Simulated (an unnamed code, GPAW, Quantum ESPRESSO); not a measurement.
# The valence band of ZrO2 as photoemission sees it, part 5 of 8

What would valence photoemission of ZrO2 look like, and what sets its shape?

What experiments report for this system:
- Band energy, valence band maximum below the Fermi level, linear extrapolation of XPS valence band edge: 1.53 eV (XPS valence band; pure t-ZrO2 powder with surface defects; linear extrapolation of XPS edge; defective, non-stoichiometric surface; Fermi level position depends on defects and charge compensation). “Insights Into the Sunlight-Driven Water Oxidation by Ce and Er-Doped ZrO2”, 2018, pmc:6113700.

unnamed code, Quantum ESPRESSO 7.5 and GPAW 26.7.0; DFT, PBE, plane-wave PAW, default files, scalar-relativistic (the session's first sound run).

So far, gap on the path (eV): step 2 (self-consistent run, DOS and bands, PBE) 4.01; step 3 (with spin–orbit coupling, PBE spin-orbit) 4.01; step 4 (with PBEsol) 3.95.

**8. Projected DOS and spectra**

Level of this step: DFT, PBE, plane waves, ultrasoft GBRV pseudopotentials, scalar-relativistic (Quantum ESPRESSO).

projwfc.x splits the states by atom and shell, which the spectra need, since each shell has its own cross section.

File projwfc.in:

```
&projwfc
  prefix = 'pes'
  outdir = './tmp'
  filpdos = 'pes'
  ngauss = 0
  degauss = 0.00735
  DeltaE = 0.05
  Emin = -22.0
  Emax = 26.0
/
```

The run is started by

```console
$ OMP_NUM_THREADS=1 mpirun -n 4 projwfc.x -nk 4 -in projwfc.in > projwfc.out
```

Output:

```text
[banner, memory and clock lines left out]
Program PROJWFC v.7.5 starts

          URL

     ./tmp/pes.save/

     IMPORTANT: XC functional enforced from input :
     Exchange-correlation= PBE
                           (   1   4   3   4   0   0   0)
     Any further DFT definition will be discarded
     Please, verify this is what you really want

     G-vector sticks info

     Check: negative core charge=   -0.000004

     negative rho (up, down):  1.342E-01 0.000E+00

     Gaussian broadening (read from input): ngauss,degauss=   0    0.007350

     Calling projwave ....

  Problem Sizes
  natomwfc =           42
  nbnd     =           40
  nkstot   =          105
  npwx     =         1948
  nkb      =           88

     Atomic states used for projection
     (read from pseudopotential files):

     state #   1: atom   1 (Zr ), wfc  1 (l=0 m= 1)
     state #   2: atom   1 (Zr ), wfc  2 (l=1 m= 1)
     state #   3: atom   1 (Zr ), wfc  2 (l=1 m= 2)
     state #   4: atom   1 (Zr ), wfc  2 (l=1 m= 3)
     state #   5: atom   1 (Zr ), wfc  3 (l=2 m= 1)
     state #   6: atom   1 (Zr ), wfc  3 (l=2 m= 2)
     state #   7: atom   1 (Zr ), wfc  3 (l=2 m= 3)
     state #   8: atom   1 (Zr ), wfc  3 (l=2 m= 4)
     state #   9: atom   1 (Zr ), wfc  3 (l=2 m= 5)
     state #  10: atom   1 (Zr ), wfc  4 (l=0 m= 1)
     state #  11: atom   1 (Zr ), wfc  5 (l=1 m= 1)
     state #  12: atom   1 (Zr ), wfc  5 (l=1 m= 2)
     state #  13: atom   1 (Zr ), wfc  5 (l=1 m= 3)
     state #  14: atom   2 (Zr ), wfc  1 (l=0 m= 1)
     state #  15: atom   2 (Zr ), wfc  2 (l=1 m= 1)
     state #  16: atom   2 (Zr ), wfc  2 (l=1 m= 2)
     state #  17: atom   2 (Zr ), wfc  2 (l=1 m= 3)
     state #  18: atom   2 (Zr ), wfc  3 (l=2 m= 1)
     state #  19: atom   2 (Zr ), wfc  3 (l=2 m= 2)
     state #  20: atom   2 (Zr ), wfc  3 (l=2 m= 3)
     state #  21: atom   2 (Zr ), wfc  3 (l=2 m= 4)
     state #  22: atom   2 (Zr ), wfc  3 (l=2 m= 5)
     state #  23: atom   2 (Zr ), wfc  4 (l=0 m= 1)
     state #  24: atom   2 (Zr ), wfc  5 (l=1 m= 1)
     state #  25: atom   2 (Zr ), wfc  5 (l=1 m= 2)
     state #  26: atom   2 (Zr ), wfc  5 (l=1 m= 3)
     state #  27: atom   3 (O  ), wfc  1 (l=0 m= 1)
     state #  28: atom   3 (O  ), wfc  2 (l=1 m= 1)
     state #  29: atom   3 (O  ), wfc  2 (l=1 m= 2)
     state #  30: atom   3 (O  ), wfc  2 (l=1 m= 3)
     state #  31: atom   4 (O  ), wfc  1 (l=0 m= 1)
     state #  32: atom   4 (O  ), wfc  2 (l=1 m= 1)
     state #  33: atom   4 (O  ), wfc  2 (l=1 m= 2)
     state #  34: atom   4 (O  ), wfc  2 (l=1 m= 3)
     state #  35: atom   5 (O  ), wfc  1 (l=0 m= 1)
     state #  36: atom   5 (O  ), wfc  2 (l=1 m= 1)
     state #  37: atom   5 (O  ), wfc  2 (l=1 m= 2)
     state #  38: atom   5 (O  ), wfc  2 (l=1 m= 3)
     state #  39: atom   6 (O  ), wfc  1 (l=0 m= 1)
     state #  40: atom   6 (O  ), wfc  2 (l=1 m= 1)
     state #  41: atom   6 (O  ), wfc  2 (l=1 m= 2)
     state #  42: atom   6 (O  ), wfc  2 (l=1 m= 3)

 k =   0.0000000000  0.0000000000  0.0000000000
==== e(   1) =   -36.02168 eV ====
     psi = 0.476*[#   1]+0.476*[#  14]+0.022*[#  10]+0.022*[#  23]
    |psi|^2 = 1.000
==== e(   2) =   -35.96573 eV ====
     psi = 0.475*[#   1]+0.475*[#  14]+0.011*[#  10]+0.011*[#  23]+0.005*[#  28]
          +0.005*[#  32]+0.005*[#  36]+0.005*[#  40]+0.003*[#   5]+0.003*[#  18]

    |psi|^2 = 1.000
==== e(   3) =   -14.59019 eV ====
     psi = 0.451*[#   2]+0.451*[#  15]+0.017*[#  11]+0.017*[#  24]+0.015*[#  27]
          +0.015*[#  31]+0.015*[#  35]+0.015*[#  39]
    |psi|^2 = 1.000
==== e(   4) =   -14.04238 eV ====
     psi = 0.234*[#   3]+0.234*[#   4]+0.234*[#  16]+0.234*[#  17]+0.007*[#  29]
          +0.007*[#  34]+0.007*[#  37]+0.007*[#  42]+0.006*[#  12]+0.006*[#  13]
          +0.006*[#  25]+0.006*[#  26]+0.003*[#  30]+0.003*[#  33]+0.003*[#  38]
          +0.003*[#  41]
    |psi|^2 = 1.000
==== e(   5) =   -14.04238 eV ====
     psi = 0.234*[#   3]+0.234*[#   4]+0.234*[#  16]+0.234*[#  17]+0.007*[#  29]
          +0.007*[#  34]+0.007*[#  37]+0.007*[#  42]+0.006*[#  12]+0.006*[#  13]
          +0.006*[#  25]+0.006*[#  26]+0.003*[#  30]+0.003*[#  33]+0.003*[#  38]
          +0.003*[#  41]
    |psi|^2 = 1.000
==== e(   6) =   -13.91776 eV ====
     psi = 0.484*[#   2]+0.484*[#  15]+0.010*[#  11]+0.010*[#  24]+0.002*[#  28]
          +0.002*[#  32]+0.002*[#  36]+0.002*[#  40]+0.001*[#  27]+0.001*[#  31]
          +0.001*[#  35]+0.001*[#  39]
    |psi|^2 = 1.000
==== e(   7) =   -13.88597 eV ====
     psi = 0.241*[#   3]+0.241*[#   4]+0.241*[#  16]+0.241*[#  17]+0.005*[#  12]
          +0.005*[#  13]+0.005*[#  25]+0.005*[#  26]+0.004*[#  29]+0.004*[#  34]
          +0.004*[#  37]+0.004*[#  42]
    |psi|^2 = 1.000
==== e(   8) =   -13.88597 eV ====
     psi = 0.241*[#   3]+0.241*[#   4]+0.241*[#  16]+0.241*[#  17]+0.005*[#  12]
          +0.005*[#  13]+0.005*[#  25]+0.005*[#  26]+0.004*[#  29]+0.004*[#  34]
          +0.004*[#  37]+0.004*[#  42]
    |psi|^2 = 1.000
==== e(   9) =    -6.15182 eV ====
     psi = 0.179*[#  10]+0.179*[#  23]+0.153*[#  27]+0.153*[#  31]+0.153*[#  35]
          +0.153*[#  39]+0.015*[#   1]+0.015*[#  14]
    |psi|^2 = 0.999
==== e(  10) =    -4.90803 eV ====
     psi = 0.195*[#  27]+0.195*[#  31]+0.195*[#  35]+0.195*[#  39]+0.107*[#   8]
          +0.107*[#  21]+0.003*[#   2]+0.003*[#  15]
    |psi|^2 = 1.000
==== e(  11) =    -4.22648 eV ====
     psi = 0.173*[#  27]+0.173*[#  31]+0.173*[#  35]+0.173*[#  39]+0.094*[#  11]
          +0.094*[#  24]+0.047*[#   2]+0.047*[#  15]+0.012*[#   8]+0.012*[#  21]

    |psi|^2 = 0.999
==== e(  12) =    -3.91349 eV ====
     psi = 0.241*[#  27]+0.241*[#  31]+0.241*[#  35]+0.241*[#  39]+0.009*[#   5]
          +0.009*[#  18]+0.005*[#  10]+0.005*[#  23]+0.001*[#   1]+0.001*[#  14]

    |psi|^2 = 0.997
==== e(  13) =     6.40657 eV ====
     psi = 0.163*[#  28]+0.163*[#  32]+0.163*[#  36]+0.163*[#  40]+0.127*[#   5]
          +0.127*[#  18]+0.029*[#  10]+0.029*[#  23]+0.007*[#   1]+0.007*[#  14]
          +0.005*[#  27]+0.005*[#  31]+0.005*[#  35]+0.005*[#  39]
    |psi|^2 = 0.997
==== e(  14) =     6.73808 eV ====
     psi = 0.162*[#   8]+0.162*[#  21]+0.161*[#  28]+0.161*[#  32]+0.161*[#  36]
          +0.161*[#  40]+0.014*[#  11]+0.014*[#  24]+0.001*[#   2]+0.001*[#  15]

    |psi|^2 = 1.000
==== e(  15) =     6.87935 eV ====
     psi = 0.100*[#  29]+0.100*[#  34]+0.100*[#  37]+0.100*[#  42]+0.088*[#   6]
          +0.088*[#   7]+0.088*[#  19]+0.088*[#  20]+0.061*[#  30]+0.061*[#  33]
          +0.061*[#  38]+0.061*[#  41]
    |psi|^2 = 1.000
==== e(  16) =     6.87935 eV ====
     psi = 0.100*[#  29]+0.100*[#  34]+0.100*[#  37]+0.100*[#  42]+0.088*[#   6]
[...]
+0.003*[#  38]+0.003*[#  41]
[...]
k =   0.0000000000  0.0000000000  0.0868287618
[...]
+0.014*[#  23]
[...]
+0.003*[#  41]
[...]
+0.003*[#  41]
[...]
+0.001*[#  28]+0.001*[#  32]+0.001*[#  36]+0.001*[#  40]
[...]
+0.105*[#  21]+0.003*[#   2]+0.003*[#  15]
[...]
+0.004*[#  10]+0.004*[#  23]+0.002*[#   1]+0.002*[#  14]
[...]
+0.004*[#  21]
[...]
+0.002*[#  35]+0.002*[#  39]+0.001*[#  10]+0.001*[#  23]
[...]
+0.091*[#  18]+0.005*[#   8]+0.005*[#  21]
[...]
+0.004*[#  10]+0.004*[#  23]+0.002*[#   2]+0.002*[#  15]
[...]
psi = 0.498*[#   9]+0.498*[#  22]
[...]
+0.002*[#  27]+0.002*[#  31]+0.002*[#  35]+0.002*[#  39]
[...]
psi = 0.499*[#   9]+0.499*[#  22]
[...]
+0.005*[#  18]+0.001*[#   1]+0.001*[#  14]
[...]
+0.008*[#  14]+0.002*[#   5]+0.002*[#  18]
[...]
+0.004*[#  26]
[...]
+0.004*[#  26]
[...]
+0.003*[#  26]
[...]
+0.010*[#  36]+0.010*[#  40]+0.001*[#   2]+0.001*[#  15]
[...]
k =   0.0000000000  0.0000000000  0.1736575237
[...]
+0.096*[#  21]+0.003*[#   2]+0.003*[#  15]
[...]
+0.005*[#   8]+0.005*[#  21]+0.005*[#   1]+0.005*[#  14]
[...]
+0.002*[#  18]+0.001*[#   1]+0.001*[#  14]
[...]
+0.003*[#  35]+0.003*[#  39]+0.001*[#  10]+0.001*[#  23]
[...]
+0.015*[#  34]+0.015*[#  37]+0.015*[#  42]
[...]
+0.015*[#  34]+0.015*[#  37]+0.015*[#  42]
[...]
psi = 0.498*[#   9]+0.498*[#  22]
[...]
psi = 0.499*[#   9]+0.499*[#  22]
[...]
+0.004*[#  27]+0.004*[#  31]+0.004*[#  35]+0.004*[#  39]
[...]
+0.007*[#  18]+0.004*[#   1]+0.004*[#  14]
[...]
+0.002*[#  27]+0.002*[#  31]+0.002*[#  35]+0.002*[#  39]
[...]
k =   0.0000000000  0.0000000000  0.2604862855
[...]
+0.001*[#  32]+0.001*[#  36]+0.001*[#  40]
[...]
+0.001*[#  28]+0.001*[#  32]+0.001*[#  36]+0.001*[#  40]
[...]
+0.008*[#   1]+0.008*[#  14]+0.002*[#   8]+0.002*[#  21]
[...]
+0.002*[#  18]+0.002*[#   1]+0.002*[#  14]
[...]
psi = 0.498*[#   9]+0.498*[#  22]
[...]
psi = 0.498*[#   9]+0.498*[#  22]
[...]
+0.002*[#  35]+0.002*[#  39]+0.002*[#   8]+0.002*[#  21]
[...]
+0.004*[#  27]+0.004*[#  31]+0.004*[#  35]+0.004*[#  39]
[...]
+0.016*[#  11]+0.016*[#  24]+0.002*[#  10]+0.002*[#  23]
[...]
k =   0.0000000000  0.0000000000 -0.3473150473
[...]
psi = 0.498*[#   9]+0.498*[#  22]
[...]
psi = 0.498*[#   9]+0.498*[#  22]
[...]
k =   0.0000000000  0.1000000000  0.0000000000
[...]
k =   0.0000000000  0.1000000000  0.0868287618
[...]
+0.002*[#  19]+0.002*[#  20]+0.001*[#   5]+0.001*[#  18]
[...]
k =   0.0000000000  0.1000000000  0.1736575237
[...]
+0.005*[#  16]+0.005*[#  17]+0.004*[#  10]+0.004*[#  23]
[...]
+0.001*[#  29]+0.001*[#  34]+0.001*[#  37]+0.001*[#  42]
[...]
+0.002*[#  41]
[...]
+0.002*[#  24]
[...]
+0.002*[#  23]
[...]
+0.003*[#  11]+0.003*[#  24]+0.002*[#  10]+0.002*[#  23]
[...]
+0.001*[#  23]
[...]
+0.001*[#   7]+0.001*[#  18]+0.001*[#  19]+0.001*[# 
[... cut ...]
[#  19]+0.002*[#  20]+0.002*[#   2]+0.002*[#  15]

[...]
+0.001*[#  36]+0.001*[#  40]
[...]
+0.001*[#  36]+0.001*[#  40]
[...]
k =   0.4000000000 -0.5000000000  0.2604862855
[...]
+0.001*[#  41]
[...]
+0.001*[#  41]
[...]
+0.001*[#  25]+0.001*[#  26]
[...]
+0.001*[#  25]+0.001*[#  26]
[...]
+0.003*[#   7]+0.003*[#  19]+0.003*[#  20]
[...]
+0.003*[#   7]+0.003*[#  19]+0.003*[#  20]
[...]
+0.002*[#  41]+0.002*[#   9]+0.002*[#  22]
[...]
+0.002*[#  41]+0.002*[#   9]+0.002*[#  22]
[...]
+0.001*[#  10]+0.001*[#  23]
[...]
+0.001*[#  10]+0.001*[#  23]
[...]
+0.001*[#   4]+0.001*[#  16]+0.001*[#  17]
[...]
+0.001*[#   4]+0.001*[#  16]+0.001*[#  17]
[...]
+0.002*[#  18]
[...]
+0.002*[#  18]
[...]
+0.001*[#  27]+0.001*[#  31]+0.001*[#  35]+0.001*[#  39]
[...]
+0.001*[#  27]+0.001*[#  31]+0.001*[#  35]+0.001*[#  39]
[...]
+0.001*[#  31]+0.001*[#  35]+0.001*[#  39]
[...]
+0.001*[#  31]+0.001*[#  35]+0.001*[#  39]
[...]
+0.002*[#   5]+0.002*[#  18]
[...]
+0.002*[#   5]+0.002*[#  18]
    |psi|^2 = 0.982
==== e(  33) =    19.67319 eV ====
     psi = 0.346*[#   8]+0.346*[#  21]+0.035*[#  29]+0.035*[#  34]+0.035*[#  37]
[...]
|psi|^2 = 0.991
==== e(  34) =    19.67319 eV ====
     psi = 0.346*[#   8]+0.346*[#  21]+0.035*[#  29]+0.035*[#  34]+0.035*[#  37]
[...]
|psi|^2 = 0.991
==== e(  35) =    24.06747 eV ====
     psi = 0.159*[#  11]+0.159*[#  24]+0.057*[#  12]+0.057*[#  13]+0.057*[#  25]
[...]
+0.001*[#   2]+0.001*[#  15]+0.001*[#   9]+0.001*[#  22]
    |psi|^2 = 0.655
==== e(  36) =    24.06747 eV ====
     psi = 0.159*[#  11]+0.159*[#  24]+0.057*[#  12]+0.057*[#  13]+0.057*[#  25]
[...]
+0.001*[#   2]+0.001*[#  15]+0.001*[#   9]+0.001*[#  22]
    |psi|^2 = 0.655
==== e(  37) =    26.76532 eV ====
     psi = 0.160*[#  10]+0.160*[#  23]+0.097*[#  12]+0.097*[#  13]+0.097*[#  25]
[...]
|psi|^2 = 0.892
==== e(  38) =    26.76532 eV ====
     psi = 0.160*[#  10]+0.160*[#  23]+0.097*[#  12]+0.097*[#  13]+0.097*[#  25]
[...]
|psi|^2 = 0.892
==== e(  39) =    27.98797 eV ====
     psi = 0.211*[#  10]+0.211*[#  23]+0.074*[#  12]+0.074*[#  13]+0.074*[#  25]
[...]
+0.006*[#  27]+0.006*[#  31]+0.006*[#  35]+0.006*[#  39]+0.006*[#  29]
          +0.006*[#  34]+0.006*[#  37]+0.006*[#  42]+0.003*[#  30]+0.003*[#  33]
          +0.003*[#  38]+0.003*[#  41]+0.003*[#  28]+0.003*[#  32]+0.003*[#  36]
          +0.003*[#  40]+0.002*[#   6]+0.002*[#   7]+0.002*[#  19]+0.002*[#  20]

    |psi|^2 = 0.866
==== e(  40) =    27.98797 eV ====
     psi = 0.211*[#  10]+0.211*[#  23]+0.074*[#  12]+0.074*[#  13]+0.074*[#  25]
          +0.074*[#  26]+0.015*[#  11]+0.015*[#  24]+0.015*[#   1]+0.015*[#  14]
          +0.006*[#  27]+0.006*[#  31]+0.006*[#  35]+0.006*[#  39]+0.006*[#  29]
          +0.006*[#  34]+0.006*[#  37]+0.006*[#  42]+0.003*[#  30]+0.003*[#  33]
          +0.003*[#  38]+0.003*[#  41]+0.003*[#  28]+0.003*[#  32]+0.003*[#  36]
          +
```

This step gave:

* gap from the DOS mesh: 4.02 eV
* share of occupied states in no projected shell: 0.0021 of the occupied states in the window

Simulated valence spectra by photon energy, shown to 13 eV, since a deeper line would dwarf them at some energies; the 100 % can be that line's tail at the edge; this run's widths, added to any smearing of the DOS itself: Gaussian 0.6 eV, Lorentzian 0.05 eV plus 0.03 an eV of depth. Intensity against binding energy, zero at the valence-band maximum; values in % of the maximum within 13 eV:

```tsv
binding energy (eV)	21.2 eV	150 eV	1486.7 eV	5414.7 eV	5950 eV
-1.0	1.03	1.08	1.34	2.50	2.63
-0.5	4.22	4.49	3.07	3.93	4.05
0.0	43.8	46.8	24.2	20.7	20.7
0.5	94.6	97.4	57.9	50.7	50.6
1.0	98.3	96.8	68.5	64.2	64.2
1.5	82.4	80.6	61.9	62.7	63.2
2.0	62.1	60.2	50.3	55.6	56.6
2.5	60.6	57.7	50.6	59.0	60.5
3.0	75.3	68.0	65.5	75.1	76.9
3.5	88.7	73.2	83.9	89.4	90.4
4.0	98.8	75.2	99.8	99.8	99.8
4.5	58.6	44.2	60.9	64.1	64.6
5.0	18.1	13.9	19.8	24.2	24.8
5.5	4.33	3.50	5.62	8.37	8.70
6.0	1.52	1.38	2.80	5.26	5.53
6.5	0.904	0.923	2.28	4.84	5.11
7.0	0.623	0.722	2.11	4.82	5.11
7.5	0.461	0.617	2.08	4.97	5.27
8.0	0.358	0.561	2.12	5.22	5.54
8.5	0.287	0.536	2.22	5.55	5.90
9.0	0.236	0.535	2.37	5.97	6.34
9.5	0.197	0.552	2.56	6.48	6.88
10.0	0.168	0.590	2.82	7.10	7.54
10.5	0.145	0.649	3.14	7.87	8.36
11.0	0.126	0.737	3.56	8.83	9.37
11.5	-	0.864	4.13	10.1	10.7
12.0	-	1.05	4.89	11.7	12.4
12.5	-	1.33	6.00	14.0	14.9
```

Spectra as before, but with a recipe of its own (widths, and in some runs the light), which changes peak heights and what is resolved: Gaussian 0.6 eV, Lorentzian 0.05 eV plus 0.03 times the binding energy, unpolarised light, analyser at 54.7°, Fermi edge at 20 K; some photon energies differ too.

[end of part 5 of 8]

[Logs are printed without paths, hosts, clocks, repeated set-up lines and the standing remarks that a program may print on its own settings, such as how far it seeks lower states.]

[Hosts, paths, dates, database ids (printed as entryN), source tags and the programs' standing remarks are cut or masked in the printed files.]

[Maps of the electrostatic potential energy from the unnamed code leave out the sawtooth potential of an applied field or a dipole correction, so their vacuum need not be flat; work functions include it.]

[Peak lists hold at most the 14 tallest peaks of each spectrum; further lines can be left out.]
